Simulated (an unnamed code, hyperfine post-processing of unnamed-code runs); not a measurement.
# From spin density to shift: 25Mg in MgV2O4

A spin-polarised calculation (DFT, PBEsol+U, plane-wave PAW, default files (PAW set soft_2), collinear spin, scalar-relativistic; the unnamed code) with all V moments parallel (S = 1 each) puts a spin density ρ↑ − ρ↓ of 0.1301 e/Å³, counted along the moments, at one Mg nucleus (12 V through links of 88 to 95° (8), 98° (4), 155° (2) and 170° (4)). Take g = 2, spin-only moments and Θ = 0 K (a pure Curie law); γ/2π of 25Mg is -2.6083 MHz/T.

**Task.** Find the contact field, the hyperfine constant and the contact shift at 340 K and 250 K, supposing that the crystal is a paramagnet with these local moments at both.

1. A spin density ρ_s carries a moment density μB ρ_s, and the contact field is B_c = (2μ₀/3) μB ρ_s. For 1 e/Å³ that is 7.769 T, so B_c = 1.011 T.

2. With H = A S·I summed over the ions, A = γB_c/(2πS) = -2.6083 × 1.011 / 1 = -2.64 MHz.

3. In a field B0 the paramagnet reaches only a fraction of saturation, M/M_sat = g μB (S + 1) B0 / [3 k_B (T − Θ)]. At 340 K this is 2.6342e-03 per tesla, or 0.619 % at 2.35 T.

4. The shift is that fraction of B_c over B0, so B0 drops out: δ = 1.011 × 2.6342e-03 × 10⁶ = 2660 ppm at 340 K.

5. At 250 K it scales by (340 − Θ)/(250 − Θ) = 1.360, to 3620 ppm.

6. The sign says that the spin at the nucleus is parallel to the V moments, as where half-filled orbitals delocalise onto the site. Over this level and the 2 others of the session's ladder with the same moment and an open gap (any hybrids aside), the field runs from 0.709 to 1.02 T. Spin flips in this cell gave a rough Θ of -48 K, not relied on, which would scale the first shift by 0.88. The flip reverses only 4 of the 6 nearest couplings; if all are alike and farther ones are small, Θ would be near -71 K, and at 340 K every shift would be 0.83 times the value at Θ = 0. Orbital and pseudocontact parts are not included.

Run time: 25 s on 4 threads of Arm Neoverse V2, shared host (unnamed code, SCF and fields at the nuclei, PBEsol+U, spin-polarised, MgV2O4, 7 atoms, k-mesh 8×5×5, cutoff 420 eV).

[Hosts, paths, dates, database ids (printed as entryN), source tags and the programs' standing remarks are cut or masked in the printed files.]
